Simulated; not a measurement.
## MoS2 (2H monolayer): the gap up the ladder of methods

Aim: the gap of MoS2 (2H monolayer) at several levels of theory on one structure, with the time that each takes.

Calculated with an electronic-structure code; density functionals, hybrids and G0W0, plane waves, PAW.

**What was measured.**

- Gap 2.18 ± 0.005 eV: quasiparticle gap at K, A series, from Rydberg series fit; photocurrent spectroscopy with Keldysh exciton fit; 5 K; monolayer (hBN-encapsulated monolayer phototransistor) (“Excitons, trions and Rydberg states in monolayer MoS2 revealed by low temperature photocurrent spectroscopy”, 2020, arxiv:2004.02526).

- Gap 2.7 ± 0.01 eV: quasiparticle gap at K, electron density 1.8e12 cm-2; photoluminescence excitation spectroscopy; 80 K; monolayer on SiO2/Si (“Optically discriminating carrier-induced quasiparticle band gap and exciton energy renormalization in monolayer MoS2”, 2017, arxiv:1712.00820).

- Gap 1.9 eV: direct optical gap from PL peak position; photoluminescence; monolayer (exfoliated monolayer transferred partly onto multilayer SnSe2) (“Strong near band-edge excited second-harmonic generation from multilayer 2H Tin diselenide”, 2021, pmc:8298440).

- Gap 1.88 eV: optical gap from PL peak; photoluminescence, 532 nm excitation; monolayer on quartz (“Slow cooling and efficient extraction of C-exciton hot carriers in MoS2 monolayer”, 2017, pmc:5227064).

- Gap 2.4 eV: quasiparticle gap of monolayer from STS; scanning tunnelling spectroscopy; monolayer (CVD-grown on highly oriented pyrolytic graphite, n-type, UHV) on HOPG (“Nanoscale redox mapping at the MoS2-liquid interface”, 2021, pmc:7910562).

This is a selection; 32 further reports are not listed.

## (1) The starting structure

The cell holds 3 atoms: 1 Mo and 2 S. Its edges and angles: a = 3.154 Å, b = 3.154 Å, c = 29.500 Å, α = 90.0°, β = 90.0°, γ = 120.0°. Vacuum lies along c.

The structure was relaxed with PBE-D3(BJ). At the settings of the band run the largest force is still 0.10 eV/Å. The runs that relaxed it are not among those shown. The default PAW set here is soft_2. Its files were made with PBE. The Coulomb interaction is cut off across the vacuum.

## (2) PBE on the 9×9×1 mesh

The cheap functional maps the bands first; the places of the edges decide which points the dearer methods must see.

This step: DFT, PBE, plane waves, PAW.

The input, input.yaml:

```yaml
crystal:
  lattice:
    - [3.1539843535, 0.0, 0.0]
    - [-1.5769921768, 2.7314305733, 0.0]
    - [0.0, 0.0, 29.5]
  atoms:
    - { symbol: Mo, position: [0.3333333333, 0.6666666667, 0.5] }
    - { symbol: S, position: [0.6666666667, 0.3333333333, 0.5531363812] }
    - { symbol: S, position: [0.6666666667, 0.3333333333, 0.4468636188] }
  periodic: [true, true, false]
kpoints:
  mp_grid: { grid: [9, 9, 1] }
  band_path:
    path:
      - [0, 0, 0]
      - [0.5, 0, 0]
      - [0.3333333333333, 0.3333333333333, 0]
      - [0, 0, 0]
    npoints: 6
hamiltonian:
  xc: pbe
scf:
  occupations: { method: fermi_dirac, width: 0.02 }
  n_extra_bands: 5
output:
  eigenvalues: true
  forces: true
  stress: true
  write_density: true
  write_potential: true
  elf: true
  volumetric_format: npy
```

The run is started by

```console
dft run input.yaml --threads 3 --pin off --max-ram 64512MiB --backend cuda --events-out ev --progress --plain --runs-dir out --devices 1 --max-vram 24GiB  # rebuilt from the run's record
```

Numbers of over 12 decimals in the logs are rounded to 6 here.

The log of the run:

```text
scf.n_extra_bands = 5 over 13 filled bands (N_el = 26.0): the run solves 18 bands
GPUs: using 1 of 1 available (devices: 1).
Engine: dft, x86_64-unknown-linux-gnu
Pseudopotentials: kind: paw
Pseudopotential: Mo, paw, valence charge 14, recommended cutoff 420 eV (normal), Mo.paw
Pseudopotential: S, paw, valence charge 6, recommended cutoff 420 eV (normal), S.paw
Functional definition: PBE
  parameter kappa = 0.804
  parameter beta = 0.066725
  exchange = pbe_x(kappa = kappa, mu = beta*pi^2/3)
  correlation = pbe_c(beta = beta)
device memory: the entry about to start is reckoned to put 1.6 GiB on a device that reports 41.5 GiB free (of which the cap on the GPU budget leaves the run 24.0 GiB)
GPU FFT provider: cuFFT
GPU libraries: cuBLAS 13.8.2, cuFFT 12.4.0, cuSOLVER 12.3.4
Crystal: 3 atoms, lattice volume = 254.139 Å³
Basis set: ecut = 420 eV, 4935 PW (Γ), exchange–correlation on 48×48×400 points (8 copies of the dense FFT grid, shifted against one another)
Bands: 18, of which v1, the nominal top of the filled ones, is band 13 counted from 1 (12 counted from 0)
Symmetry: 12 space group operations
Space group: P-6m2 (ITA 187), of the structure as read, at distance tolerance 6.3e-5 Å
k-points: 12 of 81 (time reversal used)
Non-local potential: Mo, projectors of the file, l = 0: 3, l = 1: 2, l = 2: 2, l = 3: 1
Non-local potential: S, projectors of the file, l = 0: 2, l = 1: 2, l = 2: 2
PAW form: soft (Blöchl's): semilocal exchange-correlation on the pseudo side does not see the compensation charge
PAW one-centre angular grid: Mo, 590 points (default); XC on 64 Gauss nodes
PAW one-centre angular grid: S, 110 points (default); XC on 64 Gauss nodes
Initial density: superposition of atomic densities (neutral atoms: chi_scale 0, normalization atom), corrected by the library's trained network
Initial wavefunctions: pseudopotential atomic-orbital guess
GPU buffer pool allocated for 115200 grid points (all kernels)
GPU transforms: local potential and band sums: pruned to the plane-wave sphere, on 24×24×200
Functional: x = pbe(κ = 0.804, μ = 0.219515), c = pbe(β = 0.066725)
SCF iter   1: F=—  HF=-6762.797485 eV  |F-HF|=—  |Δ(HF+E_count)|=         —  Δρ=2.54e-3  dr2=6.04e-3  ethr=1.77e-3  ⟨swp⟩=17.4  Hψ=2322  notcnv=0
preconditioner: auto → none  [insulator: Δε(μ)=1.778 eV  Ē_g=8.857 eV  σ=0.020 eV  W_gap=1.00  n_scr=16 (ndim 8)  ℏωp=9.9 eV  f_vac=0.761  D(μ)=0.00/eV (n_scr^D=0)  ε∞_Penn≈2.2]
SCF iter   2: F=—  HF=-6762.805532 eV  |F-HF|=—  |Δ(HF+E_count)|=   8.05e-3  Δρ=1.75e-3  dr2=1.25e-2  ethr=2.32e-5  ⟨swp⟩=4.0  Hψ=726  notcnv=0  defer=12
SCF iter   3: F=—  HF=-6762.806343 eV  |F-HF|=—  |Δ(HF+E_count)|=   8.11e-4  Δρ=1.36e-3  dr2=8.19e-3  ethr=2.32e-5  ⟨swp⟩=3.4  Hψ=490  notcnv=0  defer=12
SCF iter   4: F=—  HF=-6762.806727 eV  |F-HF|=—  |Δ(HF+E_count)|=   3.84e-4  Δρ=5.68e-4  dr2=1.52e-3  ethr=2.32e-5  ⟨swp⟩=2.1  Hψ=257  notcnv=0  defer=12
SCF iter   5: F=—  HF=-6762.806880 eV  |F-HF|=—  |Δ(HF+E_count)|=   1.53e-4  Δρ=9.81e-5  dr2=1.50e-5  ethr=5.84e-6  ⟨swp⟩=2.8  Hψ=335  notcnv=0  defer=12
SCF iter   6: F=—  HF=-6762.806884 eV  |F-HF|=—  |Δ(HF+E_count)|=   3.48e-6  Δρ=5.94e-5  dr2=2.44e-5  ethr=5.77e-8  ⟨swp⟩=3.3  Hψ=472  notcnv=0  defer=12
SCF iter   7: F=—  HF=-6762.806882 eV  |F-HF|=—  |Δ(HF+E_count)|=   1.32e-6  Δρ=2.43e-5  dr2=5.10e-6  ethr=5.77e-8  ⟨swp⟩=2.2  Hψ=303  notcnv=0  defer=12
SCF iter   8: F=-6762.806882 eV  HF=-6762.806882 eV  |F-HF|=3.90e-8  |Δ(HF+E_count)|=   4.73e-7  Δρ=4.79e-6  dr2=2.97e-8  ethr=3.85e-10  ⟨swp⟩=25.1  Hψ=2862  notcnv=0
SCF 1 converged in 8 iterations: F = -6762.806882 eV  dr2 = 2.97e-8
[...]
device memory: the entry about to start is reckoned to put 1.2 GiB on a device that reports 41.5 GiB free (of which the cap on the GPU budget leaves the run 24.0 GiB)
NSCF: frozen V_eff on 19 k-points, pencils in batches of 32, up to order 80
SCF converged after 8 iterations
Free energy (F): -6762.806882 eV
Harris-Foulkes:  -6762.806882 eV  (|F-HF|=3.90e-8)
Internal energy: -6762.806882 eV  (E = F + TS)
E sigma→0 (E₀):  -6762.806882 eV
Fermi energy:    -5.031512 eV
--- Per-component energies (eV) ---
  E_band       = -575.824965
  E_kinetic    = 656.244503
  E_local      = -43989.765481  (includes V_loc(G=0)·N_el)
  E_nonlocal   = 199.140150
  E_hartree    = 21558.470863
  E_xc         = -378.539396
  E_vxc        = -405.024397  (∫ρ·V_xc dr)
  E_paw        = -4401.551230  (= ΣΔE_a)
  E_vpaw       = -153.366634  (= ΣTr[D̂ρ^β])
  E_aug_tail   = 0.000040  (compensation charges beyond the density's cutoff)
  E_ewald      = 19593.193669
  E_smearing   = -0.000000  (= −TS)
  E_closure    = 0.000000  (closes the sum)
  Σ components = -6762.806882   (vs F -6762.806882, Δ=0.00e0)
--- Forces (eV/Å), atoms counted from 1 ---
  atom   1  Mo    -0.00000000    -0.00000000     0.00000000
  atom   2  S      0.00000000    -0.00000000     0.10340119
  atom   3  S     -0.00000000    -0.00000000    -0.10340119
  max |Σ_I F_I| component: 1.11e-16 eV/Å
--- 2D stress c σ (N/m, compression-positive) ---
        1.849811       0.000000       0.000000
        0.000000       1.849811       0.000000
        0.000000       0.000000       0.000000
  P = ½ c Tr σ = 1.8498 N/m
--- Band table (eV; the first three rows and the last of 12) ---
[... rows of the band table ...]
```

The job ended after 4.9 s (1 × NVIDIA H100 80GB HBM3 (shared by 3 runs) with 3 threads of AMD EPYC 7R13 (Zen 3), shared host; peak memory 1 GiB; 5.3 s of CPU time).

Numbers from this step:

```yaml
filled_bands: 13
gap: 1.777 eV
valence_top_at: K
conduction_bottom_at: K
least_direct_gap: 1.777 eV
cell_height: 29.5 Å
thickness_between_outer_atoms: 3.135 Å
ionisation_potential_top_face: 5.920 eV
electron_affinity_top_face: 4.143 eV
```

The gap is direct, at (0.333, 0.333, 0.000).

## (3) PBE+SOC on the 9×9×1 mesh

The many-body steps leave out spin-orbit coupling, so its effect is taken from a two-component run, with twice the bands.

This step: DFT, PBE with spin-orbit coupling, plane waves, PAW.

input.yaml, the sections that differ from step 2:

```yaml
kpoints:
  mp_grid: { grid: [9, 9, 1] }
  band_path:
    path: [[0.0, 0.0, 0.0], [0.5, 0.0, 0.0], [0.3333333333, 0.3333333333, 0.0]]
    npoints: 1
scf:
  occupations: { method: fixed }
  n_extra_bands: 10
magnetization:
  noncollinear: true
  spin_orbit: true
output:
  eigenvalues: true
  forces: true
  stress: true
# crystal, hamiltonian: as in step 2
```

The log of the run:

```text
[...]
GPUs: using 1 of 1 available (devices: 1).
[...]
non-collinear run that drives no moment, with spin-orbit: no starting moment large enough to seed its density (crystal.atoms[].spin), no starting occupations that ask for one, no magnetisation constraint and no magnetic field, so the semilocal B_xc is pinned to zero
[...]
GPU FFT provider: cuFFT
GPU libraries: cuBLAS 13.8.2, cuFFT 12.4.0, cuSOLVER 12.3.4
Crystal: 3 atoms, lattice volume = 254.139 Å³
Basis set: ecut = 420 eV, 4935 PW (Γ), exchange–correlation on 48×48×400 points (8 copies of the dense FFT grid, shifted against one another)
Bands: 36, of which v1, the nominal top of the filled ones, is band 26 counted from 1 (25 counted from 0)
Symmetry: 12 space group operations + 12 with time reversal
[...]
k-points: 12 of 81 (time reversal used)
[...]
Magnetization: |M| = 0.0000 μB,  M = (+0.0000, +0.0000, +0.0000) μB
Absolute magnetization: 0.0000 μB (∫|m|)
  site 0: m = (+0.0000, +0.0000, +0.0000) μB, |m| = 0.0000 μB  (R = 0.99 Å)
  site 1: m = (+0.0000, +0.0000, +0.0000) μB, |m| = 0.0000 μB  (R = 0.99 Å)
  site 2: m = (+0.0000, +0.0000, +0.0000) μB, |m| = 0.0000 μB  (R = 0.99 Å)
Free energy (F): -6763.985335 eV
[...]
Internal energy: -6763.985335 eV  (E = F + TS)
E sigma→0 (E₀):  -6763.985335 eV
Fermi energy:    -5.845188 eV
[...]
--- Forces (eV/Å), atoms counted from 1 ---
  atom   1  Mo    -0.00000000    -0.00000000     0.00000000
  atom   2  S      0.00000000    -0.00000000     0.10440221
  atom   3  S      0.00000000    -0.00000000    -0.10440221
  max |Σ_I F_I| component: 1.11e-16 eV/Å
--- 2D stress c σ (N/m, compression-positive) ---
        1.852723       0.000000       0.000000
        0.000000       1.852723       0.000000
        0.000000       0.000000       0.000000
  P = ½ c Tr σ = 1.8527 N/m
--- Band table (eV; the first three rows and the last of 12) ---
[... rows of the band table ...]
[key lines of the parts left out:]
SCF converged after 10 iterations
```

The job ended after 7.9 s (1 × NVIDIA H100 80GB HBM3 (shared by 3 runs) with 3 threads; peak memory 1 GiB).

Numbers from this step:

```
gap                             : 1.699 eV
valence top at                  : K
conduction bottom at            : K
least direct gap                : 1.699 eV
cell height                     : 29.5 Å
thickness between outer atoms   : 3.135 Å
ionisation potential (top face) : 5.845 eV
electron affinity (top face)    : 4.146 eV
```

The gap stands −0.08 eV against PBE.

## (4) HSE06 on the 9×9×1 mesh

The screened hybrid is the usual rung above semilocal functionals: a quarter of exact exchange, cut off beyond a few ångström.

This step: DFT, HSE06, plane waves, PAW.

input.yaml, as its differences from that of step 3:

```diff
@@ -16,12 +16,11 @@
 hamiltonian:
-  xc: pbe
+  xc: hse06
 scf:
   occupations: { method: fixed }
-  n_extra_bands: 10
-magnetization:
-  noncollinear: true
-  spin_orbit: true
+  n_extra_bands: 5
 output:
   eigenvalues: true
-  forces: true
-  stress: true
+  write_density: true
+  write_potential: true
+  elf: true
+  volumetric_format: npy
```

The log of the run:

```text
[...]
GPUs: using 1 of 1 available (devices: 1).
[...]
davidson cushion auto → on  (no smearing: the cushion is to keep the highest requested band from converging to the state above it; pin scf.eigensolver.cushion to override)
[...]
GPU FFT provider: cuFFT
GPU libraries: cuBLAS 13.8.2, cuFFT 12.4.0, cuSOLVER 12.3.4
Crystal: 3 atoms, lattice volume = 254.139 Å³
Basis set: ecut = 420 eV, 4935 PW (Γ)
[...]
Free energy (F): -6765.825989 eV
Frozen-core exchange: fock
[...]
Internal energy: -6765.825989 eV  (E = F + TS)
E sigma→0 (E₀):  -6765.825989 eV
Fermi energy:    -6.346230 eV
[...]
--- Band table (eV; the first three rows and the last of 12) ---
[... rows of the band table ...]
  the weakly bound empty levels are not read free of the cell's end (exact_exchange)
```

It took 22 s on 1 × NVIDIA H100 80GB HBM3 (shared by 3 runs) with 3 threads; peak memory 1.6 GiB; 29 s of CPU time.

Numbers from this step:

* gap: 2.252 eV
* valence top at: K
* conduction bottom at: K
* least direct gap: 2.252 eV
* ionisation potential (top face): 6.346 eV
* electron affinity (top face): 4.094 eV

The gap stands +0.48 eV against PBE.

## (5) G0W0@PBE, 9×9×1 mesh, 412 empty bands, screening to 80 eV

Now the one-shot GW correction: screening in the RPA, then the self-energy of the levels asked for.

This step: G0W0 on PBE, plane waves, PAW.

The input, input.yaml:

```yaml
crystal:
  lattice:
    - [3.1539843535, 0.0, 0.0]
    - [-1.5769921768, 2.7314305733, 0.0]
    - [0.0, 0.0, 29.5]
  atoms:
    - { symbol: Mo, position: [0.3333333333, 0.6666666667, 0.5] }
    - { symbol: S, position: [0.6666666667, 0.3333333333, 0.5531363812] }
    - { symbol: S, position: [0.6666666667, 0.3333333333, 0.4468636188] }
  periodic: [true, true, false]
kpoints:
  mp_grid: { grid: [9, 9, 1] }
hamiltonian:
  xc: pbe
scf:
  occupations: { method: fixed }
  convergence: { dr2_threshold: 1.0e-10 }
gw:
  n_empty_bands: 412
  ecut_chi: 80.0
  qp_bands: [v2, c2]
  qp_kpoints: band_edges
  screening: { model: contour_deformation }
```

The log of the run:

```text
GPUs: using 1 of 1 available (devices: 1).
[...]
GPU FFT provider: cuFFT
GPU libraries: cuBLAS 13.8.2, cuFFT 12.4.0, cuSOLVER 12.3.4
Crystal: 3 atoms, lattice volume = 254.139 Å³
Basis set: ecut = 420 eV, 4935 PW (Γ)
Bands: 17, of which v1, the nominal top of the filled ones, is band 13 counted from 1 (12 counted from 0)
[... 1 set-up line as in the run before ...]
[...]
k-points: 12 of 81 (time reversal used)
[...]
1    15     -3.2757   -13.7554    -4.0661   -18.5739  0.7267    -2.5066    -2.5232  root
[...]
11    12     -8.1194   -19.9215     2.7401   -16.8732  0.6877    -8.4315    -8.4276  root
    11    13     -5.9202   -19.2579     0.4027   -18.8632  0.7226    -5.9122    -5.9122  root
    11    14     -4.1432   -16.2064    -3.6111   -20.5806  0.7193    -3.3651    -3.3801  root
    11    15     -2.8846   -12.6504    -4.3710   -17.7782  0.7229    -2.1088    -2.1278  root
[key lines of the parts left out:]
SCF converged after 11 iterations
Free energy (F): -6762.806885 eV
Fermi energy:    -5.920218 eV
```

It took 31 s on 1 × NVIDIA H100 80GB HBM3 (shared by 3 runs) with 3 threads; peak memory 2 GiB; 55 s of CPU time.

This step gave:

| Quantity | Value |
| --- | --- |
| bands summed | 425 |
| plane waves in the screening matrix | 391 |
| G0W0 gap on the mesh | 2.532 eV |
| k of the valence top | 0.3333, 0.3333, 0 |
| k of the conduction bottom | 0.3333, 0.3333, 0 |
| starting gap on the mesh | 1.777 eV |
| least direct G0W0 gap on the computed points | 2.532 eV |

The gap on the mesh goes from 1.78 eV to 2.53 eV, a correction of +0.76 eV. Between the two edge states, bare exchange in place of the xc potential would open the gap by 4.77 eV, and correlation takes back 4.01 eV.

## (6) Gap and cost by level

Times are wall times on 1 × NVIDIA H100 80GB HBM3 (shared by 3 runs) with 3 threads of AMD EPYC 7R13 (Zen 3), shared host, good to a factor of about two. G0W0 rows are gaps on the mesh, lowered by the amount that the mesh misses the start's edges, a rough step that assumes the same correction there, and left as they are where G0W0 moved an edge. Each GW time includes its own self-consistent start, and the row with a band path holds that path's cost.

| level | mesh | empty bands, cutoff | gap (eV) | least direct gap (eV) | time |
| --- | --- | --- | --- | --- | --- |
| PBE | 9×9×1 | - | 1.78 | 1.78 | 4.9 s |
| PBE+SOC | 9×9×1 | - | 1.70 | 1.70 | 7.9 s |
| HSE06 | 9×9×1 | - | 2.25 | 2.25 | 22 s |
| G0W0@PBE | 9×9×1 | 412, 80 eV | 2.53 | - | 31 s |

## (7) What came out

```
PBE              : 1.78 eV
PBE+SOC          : 1.70 eV
HSE06            : 2.25 eV
G0W0@PBE         : 2.53 eV (425 bands)
how G0W0 is read : gap on the mesh, lowered by the amount that the mesh misses the start's edges, a rough step that assumes the same correction there
known limits     : not at the basis limit; coarse mesh for a sheet; no spin-orbit coupling
```

What this shows: No functional comes within 0.25 eV of G0W0@PBE. Of the functionals, HSE06 lies nearest G0W0@PBE (−0.28 eV). Spin-orbit coupling changes the PBE gap by −0.08 eV; only rows marked SOC hold it. Against experiment, by G0W0@PBE: the gap of 2.53 eV lies +0.35 eV from the measured 2.18 ± 0.005 eV (electronic, 5 K, hBN-encapsulated, 2020); the gap of 2.53 eV lies −0.17 eV from the measured 2.7 ± 0.01 eV (electronic, 80 K, on SiO2/Si, 2017); the direct gap of 2.53 eV lies +0.63 eV from the measured 1.9 eV (exciton, 2021); the direct gap of 2.53 eV lies +0.65 eV from the measured 1.88 eV (exciton, on quartz, 2017); the gap of 2.53 eV lies +0.13 eV from the measured 2.4 eV (electronic, on HOPG, 2021). An exciton line or allowed optical edge lies below the quasiparticle gap by the binding energy; a forbidden edge can push the onset above it. The computed sheet is free-standing; a substrate or cover screens it further and lowers both gap and binding, while the exciton line moves little. The calculation has static nuclei and no excitons; a measured gap holds zero-point and thermal motion, which mostly lowers it. Bands and cutoff are finite, so the gap is not at the basis limit. The miss can reach some tenths of an eV and take either sign; the mesh is an error of its own. The mesh in the plane is coarse for a sheet; gap and any exciton binding can still move on denser ones.

[Paths, hosts, dates, memory and timing lines, banners, echoed tables and standing remarks are left out of the program output.]

[Logs are printed without paths, hosts, clocks, repeated set-up lines and the standing remarks that a program may print on its own settings, such as how far it seeks lower states.]

[Runs of the session that timed out or met a known fault of the program may be left out.]

[Cells called generated may have been cut or substituted from an entry of the Crystallography Open Database or the Materials Project.]

[Hosts, paths, dates, database ids (printed as entryN), source tags and the programs' standing remarks are cut or masked in the printed files.]
